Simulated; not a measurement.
# Charge state −4 of V_Si in Si3N4 (P6_3/m), part 2 of 2

Aim: the structure, spin and electronic states of V_Si in Si3N4 (P6_3/m) with charge −4. The model is a cell of 126 host atoms with 1 Si taken out.

Plane-wave PAW DFT, PBEsol and r2SCAN; relaxation and single points of a defect supercell at fixed charge in a uniform background.

So far: Starting point; Geometry, PBEsol.

## 2. Geometry, PBEsol (continued)

Level of this step: plane-wave PAW DFT, PBEsol; relaxation of all atoms of a defect supercell at fixed charge in a uniform background; PAW set soft_1.

Relaxation path:

```tsv
step	energy less that of the first step (eV)	largest force component (eV/Å)
1	0.0000	6.5727
2	-5.3920	3.6107
3	-7.7280	0.7229
4	-7.5548	1.4581
5	-7.8691	0.0475
6	-7.8710	0.0212
7	-7.8713	0.0052
```

Relaxation step 4 was tried and not accepted.

The atoms that moved most (Å, from the sites as typed, ahead of the random displacement, the mean shift of all atoms taken out):

```tsv
atom	dx	dy	dz	length
N112	0.194	0.102	0.129	0.254
N70	0.194	0.102	-0.129	0.254
N75	-0.021	-0.133	0.000	0.135
N61	0.092	-0.087	0.000	0.127
N66	-0.059	-0.068	0.000	0.090
N82	0.077	0.013	0.000	0.078
Si2	0.002	0.029	0.072	0.078
Si85	0.002	0.029	-0.071	0.077
```

The largest force component ends at 0.0052 eV/Å, within the tolerance of 0.02 eV/Å. The energy fell by 7.87 eV, counted from the randomly displaced start.

Neighbours of the ideal centre at the end:

```tsv
atom	distance (Å)
N66	1.822
N61	1.866
N112	1.911
N70	1.911
Si85	2.839
Si2	2.839
Si55	2.940
Si51	2.953
Si90	2.998
Si48	2.999
```

## 3. Single point

Defect states can disperse in a cell of this size, so the energy is taken again at a 2×2×2 shifted mesh, on the relaxed structure. This run also reports how far each state near the gap is spread.

The sampling is now a 2×2×2 shifted mesh.

The input, qm4.point/input.yaml:

```yaml
crystal:
  checkpoint: "../qm4.relax.run"
  host: checkpoint
total_charge: -4
basis:
  ecutwfc: 420
  xc_grid: 2
hamiltonian:
  xc: pbesol
  pseudopotentials: { kind: paw, paw: { folder: soft_1 }, xc_functional: pbe }
kpoints:
  mp_grid: { grid: [2, 2, 2], shift: [0.5, 0.5, 0.5] }
scf:
  occupations: { method: fermi_dirac, width: 0.01 }
  max_iter: 100
output:
  forces: true
  eigenvalues: true
  charged_corrections:
    epsilon: [4.29, 4.29, 4.37]
    static_epsilon: [8.29, 8.29, 8.25]
    defect_position: [0.352834, 0.473222, 0.583333]
  eigenstates: { localisation: true }
  populations: true
checkpoint:
  read: "../qm4.relax.run"
  write: "../qm4.point.run"
  compress: false
  write_wavefunctions: false
  write_every: 100000
```

Started as:

```console
$ dft run input.yaml --threads 4 --pin off --max-ram 15073MiB --backend cpu --events-out ev --progress --plain --runs-dir out
```

Numbers of over 12 decimals in the logs are rounded to 6 here.

What it wrote:

```text
[...]
crystal.checkpoint: the structure is that of <dir>, a `relax` run, at its step 7: its result, under pbesol at a charge of -4 e; 125 atoms read, 0 with a starting moment; crystal.structure_sha256 for this input is
[...]
Crystal: 125 atoms, lattice volume = 1318.628 Å³
Basis set: ecut = 420 eV, 25805 PW (Γ), exchange–correlation on 180×180×120 points (8 copies of the dense FFT grid, shifted against one another)
Bands: 413, of which v1, the nominal top of the filled ones, is band 288 counted from 1 (287 counted from 0)
Symmetry: 1 space group operations
[...]
k-points: 4 of 8 (time reversal used)
[...]
Stability of the state it starts from, as read at its close in the unpolarized treatment: not read negative (Ritz values of 1 − χ₀K, real part plus size of imaginary part, from 1.1 to 1.4, by its mixing steps under no symmetry)
[...]
iter 1 solved again at ethr=1.42e-7 eV; its pass at ethr=3.10e-3 eV (dr2=8.20e-4 eV) is discarded
[...]
SCF iter   4: F=-60297.159873 eV  HF=-60297.159873 eV  |F-HF|=2.21e-8  |Δ(HF+E_count)|=   4.60e-8  Δρ=1.40e-6  dr2=3.92e-8  ethr=1.74e-11  ⟨swp⟩=11.0  Hψ=7285  notcnv=0
SCF 1 converged in 4 iterations: F = -60297.159873 eV  dr2 = 3.92e-8
[...]
SCF converged after 4 iterations
Free energy (F): -60297.159873 eV
[...]
Internal energy: -60297.159873 eV  (E = F + TS)
E sigma→0 (E₀):  -60297.159873 eV
Fermi energy:    10.646755 eV
[...]
--- Forces (eV/Å), atoms counted from 1 ---
  atom   1  Si     0.00106704     0.00044543     0.00111656
  atom   2  Si     0.00157657    -0.00266894    -0.00055518
  [... 45 atoms left out ...]
  atom  48  Si    -0.00133719    -0.00317016    -0.00148944
  [... 2 atoms left out ...]
  atom  51  Si    -0.00014794    -0.00374738     0.00138187
  [... 3 atoms left out ...]
  atom  55  Si     0.00183692     0.00282045    -0.00063375
  [... 5 atoms left out ...]
  atom  61  N     -0.00007649    -0.00034241    -0.00012120
  [... 4 atoms left out ...]
  atom  66  N     -0.00055203     0.00468470     0.00123545
  [... 3 atoms left out ...]
  atom  70  N     -0.00049684    -0.00510087     0.00096305
  [... 14 atoms left out ...]
  atom  85  Si     0.00029262    -0.00067187     0.00072816
  [... 4 atoms left out ...]
  atom  90  Si    -0.00235206    -0.00274326     0.00550913
  [... 21 atoms left out ...]
  atom 112  N      0.00054042    -0.00376319    -0.00623972
  [... 13 atoms left out ...]
  max |Σ_I F_I| component: 1.97e-5 eV/Å
[...]
F Makov-Payne    = n/a  (the rows are of the electrons' constant alone; dft place-levels tells what screens the charge)
[...]
--- Band table (eV) ---
[...]
[... further k-points left out ...]
--- Löwdin populations: 125 sites ---
  site symbol       q [e]
     0     Si      2.6643
     1     Si      2.6829
  [... 45 atoms left out ...]
    47     Si      2.7019
  [... 2 atoms left out ...]
    50     Si      2.7068
  [... 3 atoms left out ...]
    54     Si      2.6968
  [... 5 atoms left out ...]
    60      N      5.9127
  [... 4 atoms left out ...]
    65      N      5.9035
  [... 3 atoms left out ...]
    69      N      5.9267
  [... 14 atoms left out ...]
    84     Si      2.6829
  [... 4 atoms left out ...]
    89     Si      2.7019
  [... 21 atoms left out ...]
   111      N      5.9268
  [... 13 atoms left out ...]
  spilling = 0.014525 (of n_electrons = 576.000000)
```

Wall time 3.1 min (4 threads of Arm Neoverse V2, shared host); peak memory 8.8 GiB; 12 min of CPU time.

Under PBEsol at a 2×2×2 shifted mesh the largest force component on this structure is 0.01 eV/Å.

States next to the filling edge at the first k-point, on the run's own zero (eigenstates.tsv). The participation number counts the atoms that a state is spread over, of 125; bands count from 0.

```tsv
spin	band	energy (eV)	occupation	participation	largest share on	share
both	282	8.145	2.00	9.0	N66	0.25
both	283	8.328	2.00	6.8	N70	0.27
both	284	8.555	2.00	8.6	N70	0.19
both	285	8.701	2.00	7.2	N66	0.29
both	286	8.866	2.00	4.4	N61	0.45
both	287	8.989	2.00	5.7	N61	0.36
both	288	12.300	0.00	83.7	Si3	0.02
both	289	12.414	0.00	76.3	Si99	0.04
both	290	12.461	0.00	100.0	Si13	0.02
both	291	12.526	0.00	61.6	Si50	0.03
both	292	12.608	0.00	66.1	Si86	0.04
```

Under PBEsol at the first k-point of a 2×2×2 shifted mesh, the highest filled state is spread over 6 of 125 atoms, and the lowest empty one, 3.31 eV above it, is spread over 84 of 125 atoms.

Valence electrons by atom (Löwdin), nearest atoms first, with the excess over far atoms of the same element, which can also hold differences between inequivalent host sites (the log counts sites from 0):

```tsv
atom	distance from the centre (Å)	electrons	excess
N66	1.82	5.904	-0.016
N61	1.87	5.913	-0.007
N112	1.91	5.927	0.008
N70	1.91	5.927	0.007
Si85	2.84	2.683	0.017
Si2	2.84	2.683	0.017
Si55	2.94	2.697	0.031
Si51	2.95	2.707	0.041
```

## 4. Single point on the relaxed structure, r2SCAN

r2SCAN on the same structure is run to see how far the result rests on the functional, though not on the errors that semilocal functionals share; the sampling changes too, to one point at (¼, ¼, ¼), so differences hold both changes.

The sampling is now one point at (¼, ¼, ¼).

The input, qm4.r2scan/input.yaml:

```yaml
crystal:
  checkpoint: "../qm4.relax.run"
  host: checkpoint
total_charge: -4
basis:
  ecutwfc: 500
  xc_grid: 2
hamiltonian:
  xc: r2scan
  pseudopotentials: { kind: paw, paw: { folder: soft_1 } }
kpoints:
  mp_grid: { grid: [1, 1, 1], shift: [0.25, 0.25, 0.25] }
scf:
  occupations: { method: fermi_dirac, width: 0.01 }
  max_iter: 100
output:
  forces: true
  eigenvalues: true
  charged_corrections:
    epsilon: [4.29, 4.29, 4.37]
    static_epsilon: [8.29, 8.29, 8.25]
    defect_position: [0.352834, 0.473222, 0.583333]
checkpoint:
  write: "../qm4.r2scan.run"
  compress: false
  write_wavefunctions: false
  write_every: 100000
```

What it wrote:

```text
[...]
Crystal: 125 atoms, lattice volume = 1318.628 Å³
Basis set: ecut = 500 eV, 33415 PW (Γ), exchange–correlation on 200×200×128 points (8 copies of the dense FFT grid, shifted against one another)
Bands: 413, of which v1, the nominal top of the filled ones, is band 288 counted from 1 (287 counted from 0)
Symmetry: 1 space group operations
[...]
k-points: 1
[...]
SCF iter   1: F=—  HF=-61759.080517 eV  |F-HF|=—  |Δ(HF+E_count)|=         —  Δρ=1.44e-1  dr2=2.92e2  dr2_τ=4.07e1  ethr=3.10e-3  ⟨swp⟩=6.0  Hψ=1870  notcnv=0  defer=48
[...]
SCF iter   3: F=—  HF=-61691.409632 eV  |F-HF|=—  |Δ(HF+E_count)|=    5.08e0  Δρ=2.42e-2  dr2=4.47e0  dr2_τ=2.42e-1  ethr=3.10e-3  ⟨swp⟩=3.0  Hψ=639  notcnv=0  defer=36
[...]
E sigma→0 (E₀):  -61692.225954 eV
Fermi energy:    10.927409 eV
[...]
--- Forces (eV/Å), atoms counted from 1 ---
  atom   1  Si    -0.05187887    -0.01149172     0.01161583
  atom   2  Si    -0.01306031     0.08565543     0.14344013
  [... 45 atoms left out ...]
  atom  48  Si     0.05716194     0.10858539     0.12399718
  [... 2 atoms left out ...]
  atom  51  Si     0.07386669     0.17809021     0.00110478
  [... 3 atoms left out ...]
  atom  55  Si    -0.18090805    -0.03646639    -0.00012412
  [... 5 atoms left out ...]
  atom  61  N      0.32378098    -0.26187628    -0.00161895
  [... 4 atoms left out ...]
  atom  66  N     -0.37646251    -0.21059745     0.00215809
  [... 3 atoms left out ...]
  atom  70  N     -0.19430086     0.14092427    -0.29053406
  [... 14 atoms left out ...]
  atom  85  Si    -0.01531874     0.08845540    -0.14423092
  [... 4 atoms left out ...]
  atom  90  Si     0.05638172     0.10846665    -0.12066643
  [... 21 atoms left out ...]
  atom 112  N     -0.19326705     0.14204391     0.28490737
  [... 13 atoms left out ...]
  max |Σ_I F_I| component: 1.30e-2 eV/Å
[...]
--- Band table (eV) ---
[...]
[key lines of the parts left out:]
SCF converged after 11 iterations
Free energy (F): -61692.225954 eV
```

Run time: 76 s. Hardware: 4 threads; peak memory 3.7 GiB; 4.9 min of CPU time.

Under r2SCAN at one point at (¼, ¼, ¼) the largest force component on this structure is 0.38 eV/Å, so it isn't at rest in these settings. Filled and empty levels lie 3.92 eV apart, against 3.31 eV under PBEsol at the same k-points.

From the caveats of place-levels on the PBEsol run of this state at a 2×2×2 shifted mesh, each cut to its opening words:

- charge −4: it parts from the run at its places by a charge that spreads by about 2.4 Å along one vector (1.5 Å or more is wide), by its potential at epsilon [4.29, 4.29, [...]

## 5. What came out

```
charge                                                                 : −4
total moment                                                           : none, the run has no spin polarisation
energy gained in the first finished relaxation of this state as set up : 7.87 eV, from the randomly displaced start
largest displacement from the ideal sites (PBEsol)                     : 0.25 Å
atoms nearest to the centre (PBEsol)                                   : N 1.82, N 1.87, N 1.91, N 1.91, Si 2.84, Si 2.84 Å
highest filled state at the first k-point                              : spread over 6 of 125 atoms
lowest empty state at the first k-point                                : 3.31 eV above it, spread over 84 of 125 atoms
```

What this shows: At charge −4 the cell relaxes by 7.87 eV from its start (a figure that depends in part on that start) in its first finished relaxation; after the last one (PBEsol) atoms stand up to 0.25 Å from the ideal sites; at the first k-point the highest filled state is spread over 6 of 125 atoms and the lowest empty one lies 3.31 eV above it. place-levels (PBEsol) holds charge −4 at 0 μB, and puts (−3/−4) at 2.33 eV above the valence top, with a gap of 4.19 eV. The energy fell by 7.871 eV from the randomly displaced start; against the sites as typed, N112 ends farthest off, by 0.25 Å, once the mean shift is taken out. Against a neutral run at the same places, place-levels reads the difference in charge as wide (2.39 Å where it is widest against the cell, wide from 1.51 Å); the carrier so read can be that of either run. Limits: the images are only 8.7 Å apart; PBEsol makes the gap too small and tends to spread out bound carriers.

[Logs are printed without paths, hosts, clocks, repeated set-up lines and the standing remarks that a program may print on its own settings, such as how far it seeks lower states.]

[Hosts, paths, dates, database ids (printed as entryN), source tags and the programs' standing remarks are cut or masked in the printed files.]

[A defect's name tells the site on which it was built; relaxed atoms can leave that site.]

[For some hosts the program warned that the k-mesh of the response run may be too coarse for force constants and the static dielectric constant; such warnings are not shown here.]
